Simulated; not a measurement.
# Magnetic state of hypothetical GdFeN2 from several starts, part 2 of 3

A self-consistent run ends on one state, which hangs on the start. Several orders of hypothetical GdFeN2 are therefore started and their energies compared.

Plane-wave spin-polarised DFT; first run at LDA with U = 4.5 eV on Fe d and U = 6 eV on Gd f; each input names its own settings.

So far. Step 3 (Relaxation): Little changed from the start: no atom moved by 0.005 Å and no cell edge by 0.1 %. The relaxed cell has a, b, c = 3.580, 4.188, 6.108 Å (conventional setting).

### Step 4. Run 1 (ferro ++)

Level of this step: LDA with U = 4.5 eV on Fe d and U = 6 eV on Gd f; plane-wave spin-polarised DFT, collinear, default PAW files, self-consistent single point.

The first start has every moment pointing the same way.

Contents of input.yaml:

```yaml
crystal:
  lattice:
    - [3.58031949, 0.0, 0.0]
    - [0.0, 2.09423215, 3.0542216]
    - [0.0, -2.09423215, 3.0542216]
  atoms:
    - { symbol: Gd, position: [0.0, 0.98157742, 0.98157742], spin: 7.0 }
    - { symbol: Fe, position: [0.5, 0.41321294, 0.41321294], spin: 4.0 }
    - { symbol: "N", position: [0.5, 0.52114917, 0.86906038] }
    - { symbol: "N", position: [0.5, 0.86906038, 0.52114917] }
magnetization:
  spin_polarized: true
kpoints:
  mp_grid: { grid: [8, 8, 8] }
hamiltonian:
  xc: lda
  hubbard:
    sites:
      - { species: Fe, l: d, u_eff: 4.5 }
      - { species: Gd, l: f, u_eff: 6.0 }
scf:
  occupations: { method: fermi_dirac, width: 0.02 }
checkpoint:
  write: ground.run
  compress: false
  write_wavefunctions: false
  write_every: 100000
output:
  write_density: true
  write_potential: true
  elf: true
  volumetric_format: npy
```

Run with:

```console
dft run input.yaml --threads 2 --pin off --max-ram 5120MiB --backend cpu --events-out ev --progress --plain --runs-dir out
```

Numbers of over 12 decimals in the logs are rounded to 6 here.

The program printed:

```text
[...]
Crystal: 4 atoms, lattice volume = 45.801 Å³
Basis set: ecut = 420 eV, 883 PW (Γ)
Bands: 33, of which v1, the nominal top of the filled ones, is band 22 counted from 1 (21 counted from 0)
Symmetry: 4 space group operations
[...]
k-points: 105 of 512 (time reversal used)
[...]
Starting moments: Σ|m| = 11 μB on 2 of 4 sites
[...]
SCF iter   1: F=—  HF=-14291.998564 eV  |F-HF|=—  |Δ(HF+E_count)|=         —  Δρ=5.69e-2 (↑5.69e-2 ↓5.18e-2)  dr2=3.18e0  dr2_m=6.14e-1  M=9.923 μB ∫|m|=10.134 μB  β_m=0.30  ethr=3.10e-3  ⟨swp⟩=5.6  Hψ=24630  notcnv=0
[...]
SCF iter  29: F=-14293.212885 eV  HF=-14293.212885 eV  |F-HF|=7.92e-9  |Δ(HF+E_count)|=   1.40e-8  Δρ=2.83e-6 (↑2.10e-6 ↓2.83e-6)  dr2=8.85e-9  dr2_m=8.35e-11  M=5.928 μB ∫|m|=8.456 μB  ethr=9.42e-11  ⟨swp⟩=6.5  Hψ=22720  notcnv=0
SCF 1 converged in 29 iterations: F = -14293.212885 eV  dr2 = 8.85e-9
[...]
Symmetry: 1 space group operations
k-points: 260 of 512 (time reversal used)
SCF iter   1: F=—  HF=-14291.998556 eV  |F-HF|=—  |Δ(HF+E_count)|=         —  Δρ=5.69e-2 (↑5.69e-2 ↓5.18e-2)  dr2=3.18e0  dr2_m=6.14e-1  M=9.923 μB ∫|m|=10.134 μB  β_m=0.30  ethr=3.10e-3  ⟨swp⟩=5.7  Hψ=61108  notcnv=0
[...]
SCF iter  17: F=-14293.184307 eV  HF=-14293.184307 eV  |F-HF|=1.73e-8  |Δ(HF+E_count)|=   4.93e-8  Δρ=4.33e-6 (↑3.44e-6 ↓4.33e-6)  dr2=2.38e-8  dr2_m=2.04e-10  M=8.052 μB ∫|m|=8.176 μB  ethr=2.27e-10  ⟨swp⟩=8.1  Hψ=61247  notcnv=0
SCF 2 converged in 17 iterations: F = -14293.184307 eV  dr2 = 2.38e-8
an SCF from ferromagnetic starting moments (7.00, 4.00, 0.00, 0.00 Bohr magnetons, atom by atom) closed no lower than the state that the run had reached (+28.58 meV in free energy), which stands; the SCF set out from the atoms and, under a Hubbard term, can stand on another filling of the shells than the run's state, so that by this SCF it is not known whether that order lies lower
Symmetry: 2 space group operations
k-points: 150 of 512 (time reversal used)
[...]
SCF iter   4: F=—  HF=-14293.212882 eV  |F-HF|=—  |Δ(HF+E_count)|=   6.17e-5  Δρ=3.41e-5 (↑3.41e-5 ↓3.38e-5)  dr2=1.21e-6  dr2_m=1.89e-7  M=5.928 μB ∫|m|=8.456 μB  ethr=6.51e-7  ⟨swp⟩=1.0  Hψ=21064  notcnv=0
an SCF along what the orbitals of the run's state read of its open shells (or to have them read: on a GPU, or by another smearing), with 2 of the crystal's symmetry operations given up (150 k-points in place of 105), reached no lower state that the run goes on to. This is no proof of a minimum
SCF converged after 29 iterations
Magnetization: 5.9282 μB (24.9641 up, 19.0359 down)
Absolute magnetization: 8.4582 μB (∫|ρ↑−ρ↓|, with the PAW one-centre terms)
[...]
Per-site moments (μB) at R_I (Å): [(6.973442, 1.073361), (-1.009913, 0.771262), (-0.033464, 0.601101), (-0.033464, 0.601101)]
Free energy (F): -14293.212885 eV
[...]
Internal energy: -14293.212325 eV  (E = F + TS)
E sigma→0 (E₀):  -14293.212605 eV
Entropy (-TS):   -0.000560 eV (-0.140 meV/atom)
Fermi energy:    17.553904 eV
[...]
--- Band table (eV; the first three rows and the last of 210) ---
  k-point 0 ↑: bands = [... 18 lower, 10.8319, 11.8226, 13.2882, 14.6200, 14.7501, 15.0704, 16.5051, 18.2216, ... 7 higher]
  k-point 1 ↑: bands = [... 18 lower, 10.9044, 11.7127, 13.4902, 14.2462, 14.7100, 15.0953, 16.3930, 18.1520, ... 7 higher]
  k-point 2 ↑: bands = [... 18 lower, 11.0483, 11.4360, 13.3882, 14.0748, 14.7008, 15.2333, 16.1634, 17.9796, ... 7 higher]
  k-point 104 ↓: bands = [... 18 lower, 16.2316, 17.2542, 19.5423, 20.0195, 20.0521, 20.0806, 20.1103, 20.2249, ... 7 higher]
Occupation matrices written to <dir>
```

It took 3.4 min on 2 threads of Arm Neoverse V2, shared host; peak memory 1.6 GiB.

In the SCF lines HF is the Harris–Foulkes energy and dr2 the Hartree energy of the density residual, in eV; the loop may stop once dr2 is under the threshold and the program's other checks hold. Hψ counts applications of the Hamiltonian.

Site moment by atom:

| atom | site moment (μB) |
| --- | --- |
| Gd1 | 6.97 |
| Fe2 | -1.01 |
| N3 | -0.03 |
| N4 | -0.03 |

The run ends ferrimagnetic, with moments up to 6.97 μB; some typed moments turned over.

Spin density in the bc plane of the conventional cell at fractional x = 0.500, with atoms of Fe and N within 0.2 Å of it.

Ten even steps from '_' (-2.3 e/Å³) to '@' (0.0 e/Å³), each cell a mean:
```
@@@@@@@@@@@@**--%%@@@@@@@@@@
@@@@@@@@@@@@==__##@@@@@@@@@@
@@@@@@@@@@@@**==%%@@@@@@@@@@
@@@@@@@@@@@@@@@@@@@@@@@@@@@@
@@@@@@@@@@@@@@@@@@@@@@@@@@@@
@@@@@@@@@@@@@@@@@@@@@@@@@@@@
@@@@@@@@@@@@@@@@@@@@@@@@@@@@
@@@@@@@@@@@@@@@@@@@@@@@@@@@@
@@@@@@@@@@@@@@@@@@@@@@@@@@@@
@@@@@@@@@@@@@@@@@@@@@@@@@@@@
--%%@@@@@@@@@@@@@@@@@@@@@@**
__##@@@@@@@@@@@@@@@@@@@@@@==
==%%@@@@@@@@@@@@@@@@@@@@@@**
@@@@@@@@@@@@@@@@@@@@@@@@@@@@
@@@@@@@@@@@@@@@@@@@@@@@@@@@@
@@@@@@@@@@@@@@@@@@@@@@@@@@@@
@@@@@@@@@@@@@@@@@@@@@@@@@@@@
@@@@@@@@@@@@@@@@@@@@@@@@@@@@
@@@@@@@@@@@@@@@@@@@@@@@@@@@@
@@@@@@@@@@@@@@@@@@@@@@@@@@@@
```
Columns run along b (4.2 Å), rows up along c (6.1 Å), edges of the conventional cell, whose origin can differ from the input's. Atoms in or near the plane, at fractional coordinates: Fe at (0.00, 0.41), Fe at (0.50, 0.91), N at (0.33, 0.20), N at (0.83, 0.70), N at (0.67, 0.20), N at (0.17, 0.70).

Valence density in the bc plane of the conventional cell at fractional x = 0.500, with atoms of Fe and N within 0.2 Å of it. It is the smooth field of the valence electrons, not physical close to the nuclei.

Ten steps, logarithmic in the rise over the least value, from '0' (0 e/Å³) to '9' (30 e/Å³), each cell a mean:
```
00012589741000
00013699852100
01112588742110
12332355422322
34443222224443
44554211134554
34553200124554
33442100023443
32221000012233
54211000001235
97410000001258
98521000001369
87421100111258
54223221233235
22244433444322
11345544455421
01245543455320
00234433344210
00122333222100
00012355421100
```
Columns run along b (4.2 Å), rows up along c (6.1 Å), edges of the conventional cell, whose origin can differ from the input's. Atoms in or near the plane, at fractional coordinates: Fe at (0.00, 0.41), Fe at (0.50, 0.91), N at (0.33, 0.20), N at (0.83, 0.70), N at (0.67, 0.20), N at (0.17, 0.70).

ELF in the bc plane of the conventional cell at fractional x = 0.500, with atoms of Fe and N within 0.2 Å of it. It is the smooth field of the valence electrons, not physical close to the nuclei.

Ten even steps from '0' (0.05) to '9' (0.84), each cell a mean:
```
00122478621210
01222599742210
13542378522442
46884145226875
77688422269767
94148621377227
75358610377447
47898510279875
23787300158852
52233200034224
86212100012247
97422100122259
85224421354237
52268754688414
22697677768842
13772279414862
03774477535861
02798754789851
01588522378730
00342245223320
```
Columns run along b (4.2 Å), rows up along c (6.1 Å), edges of the conventional cell, whose origin can differ from the input's. Atoms in or near the plane, at fractional coordinates: Fe at (0.00, 0.41), Fe at (0.50, 0.91), N at (0.33, 0.20), N at (0.83, 0.70), N at (0.67, 0.20), N at (0.17, 0.70).

### Step 5. Order 2, typed as antiferro q=(1/2,1/2,1/2) +−+−

Wavevectors q are in fractions of the reciprocal vectors of the first cell as typed.

Opposed moments come next; the k mesh has the same density, so that energies compare.

The shells start from the occupation matrices of the lowest run so far, in the hope that the orders share one orbital state.

The cell is doubled to 8 atoms to hold this order.

Contents of input.yaml:

```yaml
crystal:
  lattice:
    - [7.16063898, 0.0, 0.0]
    - [3.58031949, 2.09423215, 3.0542216]
    - [3.58031949, -2.09423215, 3.0542216]
  atoms:
    - { symbol: Gd, position: [0.01842258, 0.98157742, 0.98157742], spin: 7.0 }
    - { symbol: Gd, position: [0.51842258, 0.98157742, 0.98157742], spin: -7.0 }
    - { symbol: Fe, position: [0.83678706, 0.41321294, 0.41321294], spin: 4.0 }
    - { symbol: Fe, position: [0.33678706, 0.41321294, 0.41321294], spin: -4.0 }
    - { symbol: "N", position: [0.554895225, 0.52114917, 0.86906038] }
    - { symbol: "N", position: [0.054895225, 0.52114917, 0.86906038] }
    - { symbol: "N", position: [0.554895225, 0.86906038, 0.52114917] }
    - { symbol: "N", position: [0.054895225, 0.86906038, 0.52114917] }
magnetization:
  spin_polarized: true
kpoints:
  mp_grid: { grid: [4, 8, 8] }
hamiltonian:
  xc: lda
  hubbard:
    occupation_matrices:
      a0_more:
        matrix:
          - [0.998, 0.0, 0.0, 0.0, 0.0, 0.0, 0.0]
          - [0.0, 0.998, 0.0, 0.0, 0.0, 0.0, 0.0]
          - [0.0, 0.0, 0.998, 0.0, 0.0, 0.0, 0.0]
          - [0.0, 0.0, 0.0, 0.998, 0.0, 0.0, 0.0]
          - [0.0, 0.0, 0.0, 0.0, 0.998, 0.0, 0.0]
          - [0.0, 0.0, 0.0, 0.0, 0.0, 0.998, 0.0]
          - [0.0, 0.0, 0.0, 0.0, 0.0, 0.0, 0.998]
      a0_less:
        matrix:
          - [0.0038, 0.0, 0.0, -0.0003, 0.0, 0.0, 0.0]
          - [0.0, 0.0091, 0.0, 0.0, 0.0, 0.003, 0.0]
          - [0.0, 0.0, 0.0068, 0.0, 0.0, 0.0, -0.0001]
          - [-0.0003, 0.0, 0.0, 0.0026, 0.0, 0.0, 0.0]
          - [0.0, 0.0, 0.0, 0.0, 0.016, 0.0, 0.0]
          - [0.0, 0.003, 0.0, 0.0, 0.0, 0.0074, 0.0]
          - [0.0, 0.0, -0.0001, 0.0, 0.0, 0.0, 0.007]
      a1_more:
        matrix:
          - [0.8659, 0.0, 0.0, 0.036, 0.0]
          - [0.0, 0.9805, 0.0, 0.0, 0.0]
          - [0.0, 0.0, 0.393, 0.0, 0.0]
          - [0.036, 0.0, 0.0, 0.8499, 0.0]
          - [0.0, 0.0, 0.0, 0.0, 0.9308]
      a1_less:
        matrix:
          - [0.8197, 0.0, 0.0, 0.0577, 0.0]
          - [0.0, 0.1104, 0.0, 0.0, 0.0]
          - [0.0, 0.0, 0.3437, 0.0, 0.0]
          - [0.0577, 0.0, 0.0, 0.7552, 0.0]
          - [0.0, 0.0, 0.0, 0.0, 0.8288]
    sites:
      - { site: 0, l: f, u_eff: 6.0, starting_ns: [{ spin: up, occupation_matrix: a0_more }, { spin: down, occupation_matrix: a0_less }] }
      - { site: 1, l: f, u_eff: 6.0, starting_ns: [{ spin: up, occupation_matrix: a0_less }, { spin: down, occupation_matrix: a0_more }] }
      - { site: 2, l: d, u_eff: 4.5, starting_ns: [{ spin: up, occupation_matrix: a1_more }, { spin: down, occupation_matrix: a1_less }] }
      - { site: 3, l: d, u_eff: 4.5, starting_ns: [{ spin: up, occupation_matrix: a1_less }, { spin: down, occupation_matrix: a1_more }] }
scf:
  occupations: { method: fermi_dirac, width: 0.02 }
  lower_state_search: "off"
checkpoint:
  write: ground.run
  compress: false
  write_wavefunctions: false
  write_every: 100000
```

The program printed:

```text
[...]
Crystal: 8 atoms, lattice volume = 91.602 Å³
Basis set: ecut = 420 eV, 1783 PW (Γ)
Bands: 66, of which v1, the nominal top of the filled ones, is band 44 counted from 1 (43 counted from 0)
Symmetry: 2 space group operations
[...]
k-points: 78 of 256 (time reversal used)
[...]
Starting moments: Σ|m| = 22 μB on 4 of 8 sites
Starting magnetic order: antiferromagnet; a translation exchanges its spin sublattices: spin-degenerate at every k-point
[...]
SCF iter   1: F=—  HF=-28586.595897 eV  |F-HF|=—  |Δ(HF+E_count)|=         —  Δρ=1.41e-1 (↑1.41e-1 ↓1.41e-1)  dr2=1.26e1  dr2_m=1.37e1  M=0.000 μB ∫|m|=17.736 μB  β_m=0.30  ethr=3.10e-3  ⟨swp⟩=5.9  Hψ=16483  notcnv=0  defer=621
[...]
SCF iter  18: F=-28586.462948 eV  HF=-28586.462948 eV  |F-HF|=1.98e-8  |Δ(HF+E_count)|=   8.09e-8  Δρ=4.66e-6 (↑4.66e-6 ↓4.66e-6)  dr2=4.51e-8  dr2_m=5.05e-9  M=0.000 μB ∫|m|=16.728 μB  ethr=7.53e-11  ⟨swp⟩=1.7  Hψ=12897  notcnv=0
SCF 1 converged in 18 iterations: F = -28586.462948 eV  dr2 = 4.51e-8
[...]
SCF converged after 18 iterations
Magnetization: 0.0000 μB (44.0000 up, 44.0000 down)
Absolute magnetization: 16.7291 μB (∫|ρ↑−ρ↓|, with the PAW one-centre terms)
[...]
Per-site moments (μB) at R_I (Å): [(6.945942, 1.073361), (-6.945942, 1.073361), (1.058822, 0.771262), (-1.058822, 0.771262), (-0.00932034, 0.601101), (0.00932034, 0.601101), (-0.00932034, 0.601101), (0.00932034, 0.601101)]
Free energy (F): -28586.462948 eV
[...]
Internal energy: -28586.461367 eV  (E = F + TS)
E sigma→0 (E₀):  -28586.462158 eV
Entropy (-TS):   -0.001581 eV (-0.198 meV/atom)
Fermi energy:    17.501808 eV
[...]
--- Specified on-site occupations, and those of the state reported ---
  electrons in the specified blocks: 27.8332 specified, 27.8565 found
  site 3 (l=d) ↑: largest change of an orbital's occupation 0.0346; electrons 2.8578 specified, 2.8288 found; spectral distance 0.0354
  site 2 (l=d) ↓: largest change of an orbital's occupation 0.0346; electrons 2.8578 specified, 2.8288 found; spectral distance 0.0354
[...]
site 0 (l=f) ↓: largest change of an orbital's occupation 0.0018; electrons 0.0527 specified, 0.0568 found; spectral distance 0.0023
  site 1 (l=f) ↑: largest change of an orbital's occupation 0.0018; electrons 0.0527 specified, 0.0568 found; spectral distance 0.0023
[...]
Occupation matrices written to <dir>
```

Elapsed: 42 s, on 2 threads; peak memory 0.94 GiB; 84 s of CPU time.

Site moment by atom:

| atom | site moment (μB) |
| --- | --- |
| Gd1 | 6.95 |
| Gd2 | -6.95 |
| Fe3 | 1.06 |
| Fe4 | -1.06 |
| N5 | -0.01 |
| N6 | 0.01 |
| N7 | -0.01 |
| N8 | 0.01 |

The run ends antiferromagnetic, with moments up to 6.95 μB, 4.65 meV an atom below the first run in free energy.

### Step 6. Start 3: antiferro q=(1/2,0,1/2) +−+−

The density is converged from the given moments; the state reached depends on that start.

To compare like with like, the orbital state of the lowest run so far is carried over.

This order needs a doubled cell of 8 atoms.

This run holds the same structure in another cell (b 5.151 → 3.703 Å, α 48.0 → 75.0°, γ 46.0 → 90.0°).

Contents of input.yaml:

```yaml
crystal:
  lattice:
    - [7.16063898, 0.0, 0.0]
    - [0.0, 2.09423215, 3.0542216]
    - [3.58031949, -2.09423215, 3.0542216]
  atoms:
    - { symbol: Gd, position: [0.50921129, 0.98157742, 0.98157742], spin: 7.0 }
    - { symbol: Gd, position: [0.00921129, 0.98157742, 0.98157742], spin: -7.0 }
    - { symbol: Fe, position: [0.04339353, 0.41321294, 0.41321294], spin: 4.0 }
    - { symbol: Fe, position: [0.54339353, 0.41321294, 0.41321294], spin: -4.0 }
    - { symbol: "N", position: [0.81546981, 0.52114917, 0.86906038] }
    - { symbol: "N", position: [0.31546981, 0.52114917, 0.86906038] }
    - { symbol: "N", position: [0.989425415, 0.86906038, 0.52114917] }
    - { symbol: "N", position: [0.489425415, 0.86906038, 0.52114917] }
magnetization:
  spin_polarized: true
kpoints:
  mp_grid: { grid: [4, 8, 8] }
hamiltonian:
  xc: lda
  hubbard:
    occupation_matrices:
      a0_more:
        matrix:
          - [0.998, 0.0, 0.0, 0.0, 0.0, 0.0, 0.0]
          - [0.0, 0.998, 0.0, 0.0, 0.0, 0.0, 0.0]
          - [0.0, 0.0, 0.998, 0.0, 0.0, 0.0, 0.0]
          - [0.0, 0.0, 0.0, 0.998, 0.0, 0.0, 0.0]
          - [0.0, 0.0, 0.0, 0.0, 0.998, 0.0, 0.0]
          - [0.0, 0.0, 0.0, 0.0, 0.0, 0.998, 0.0]
          - [0.0, 0.0, 0.0, 0.0, 0.0, 0.0, 0.998]
      a0_less:
        matrix:
          - [0.0043, -0.0002, 0.0, -0.0002, 0.0, -0.0001, 0.0]
          - [-0.0002, 0.01, 0.0, -0.0002, 0.0, 0.0035, 0.0]
          - [0.0, 0.0, 0.0067, 0.0, 0.0001, 0.0, -0.0004]
          - [-0.0002, -0.0002, 0.0, 0.003, 0.0, -0.0002, 0.0]
          - [0.0, 0.0, 0.0001, 0.0, 0.0158, 0.0, 0.0]
          - [-0.0001, 0.0035, 0.0, -0.0002, 0.0, 0.0088, 0.0]
          - [0.0, 0.0, -0.0004, 0.0, 0.0, 0.0, 0.0083]
      a1_more:
        matrix:
          - [0.8743, -0.0013, 0.0, 0.0341, 0.0]
          - [-0.0013, 0.9767, 0.0, 0.0008, 0.0]
          - [0.0, 0.0, 0.4233, 0.0, 0.0051]
          - [0.0341, 0.0008, 0.0, 0.8671, 0.0]
          - [0.0, 0.0, 0.0051, 0.0, 0.9058]
      a1_less:
        matrix:
          - [0.8087, -0.0057, 0.0, 0.0584, 0.0]
          - [-0.0057, 0.1057, 0.0, -0.0019, 0.0]
          - [0.0, 0.0, 0.3209, 0.0, -0.0039]
          - [0.0584, -0.0019, 0.0, 0.7304, 0.0]
          - [0.0, 0.0, -0.0039, 0.0, 0.8631]
    sites:
      - { site: 0, l: f, u_eff: 6.0, starting_ns: [{ spin: up, occupation_matrix: a0_more }, { spin: down, occupation_matrix: a0_less }] }
      - { site: 1, l: f, u_eff: 6.0, starting_ns: [{ spin: up, occupation_matrix: a0_less }, { spin: down, occupation_matrix: a0_more }] }
      - { site: 2, l: d, u_eff: 4.5, starting_ns: [{ spin: up, occupation_matrix: a1_more }, { spin: down, occupation_matrix: a1_less }] }
      - { site: 3, l: d, u_eff: 4.5, starting_ns: [{ spin: up, occupation_matrix: a1_less }, { spin: down, occupation_matrix: a1_more }] }
scf:
  occupations: { method: fermi_dirac, width: 0.02 }
  lower_state_search: "off"
checkpoint:
  write: ground.run
  compress: false
  write_wavefunctions: false
  write_every: 100000
```

The program printed:

```text
[...]
Crystal: 8 atoms, lattice volume = 91.602 Å³
Basis set: ecut = 420 eV, 1787 PW (Γ)
Bands: 66, of which v1, the nominal top of the filled ones, is band 44 counted from 1 (43 counted from 0)
Symmetry: 1 space group operations
[...]
k-points: 132 of 256 (time reversal used)
[...]
Starting moments: Σ|m| = 22 μB on 4 of 8 sites
[...]
Free energy (F): -28586.469331 eV
[...]
Internal energy: -28586.468403 eV  (E = F + TS)
E sigma→0 (E₀):  -28586.468867 eV
Entropy (-TS):   -0.000928 eV (-0.116 meV/atom)
Fermi energy:    17.523126 eV
[...]
--- Specified on-site occupations, and those of the state reported ---
  electrons in the specified blocks: 27.8378 specified, 27.8543 found
[...]
Occupation matrices written to <dir>
[key lines of the parts left out:]
SCF converged after 21 iterations
Magnetization: 0.0000 μB (44.0000 up, 44.0000 down)
```

Wall time 76 s (2 threads); peak memory 1.3 GiB; 2.5 min of CPU time.

Site moment by atom:

| atom | site moment (μB) |
| --- | --- |
| Gd1 | 6.95 |
| Gd2 | -6.95 |
| Fe3 | 1.05 |
| Fe4 | -1.05 |
| N5 | -0.02 |
| N6 | 0.02 |
| N7 | 0.01 |
| N8 | -0.01 |

The run ends antiferromagnetic, with moments up to 6.95 μB, 5.45 meV an atom below the first run in free energy.

(Continued in part 3 of 3.)

[Logs and program files are shortened in this print: banners, set-up blocks, solver, clock and traceback lines can be left out without a mark of their own.]

[Logs are printed without paths, hosts, clocks, repeated set-up lines and the standing remarks that a program may print on its own settings, such as how far it seeks lower states.]

[Hosts, paths, dates, database ids (printed as entryN), source tags and the programs' standing remarks are cut or masked in the printed files.]

[Where a cell is said to come from a database of computed structures, the database is the Materials Project.]
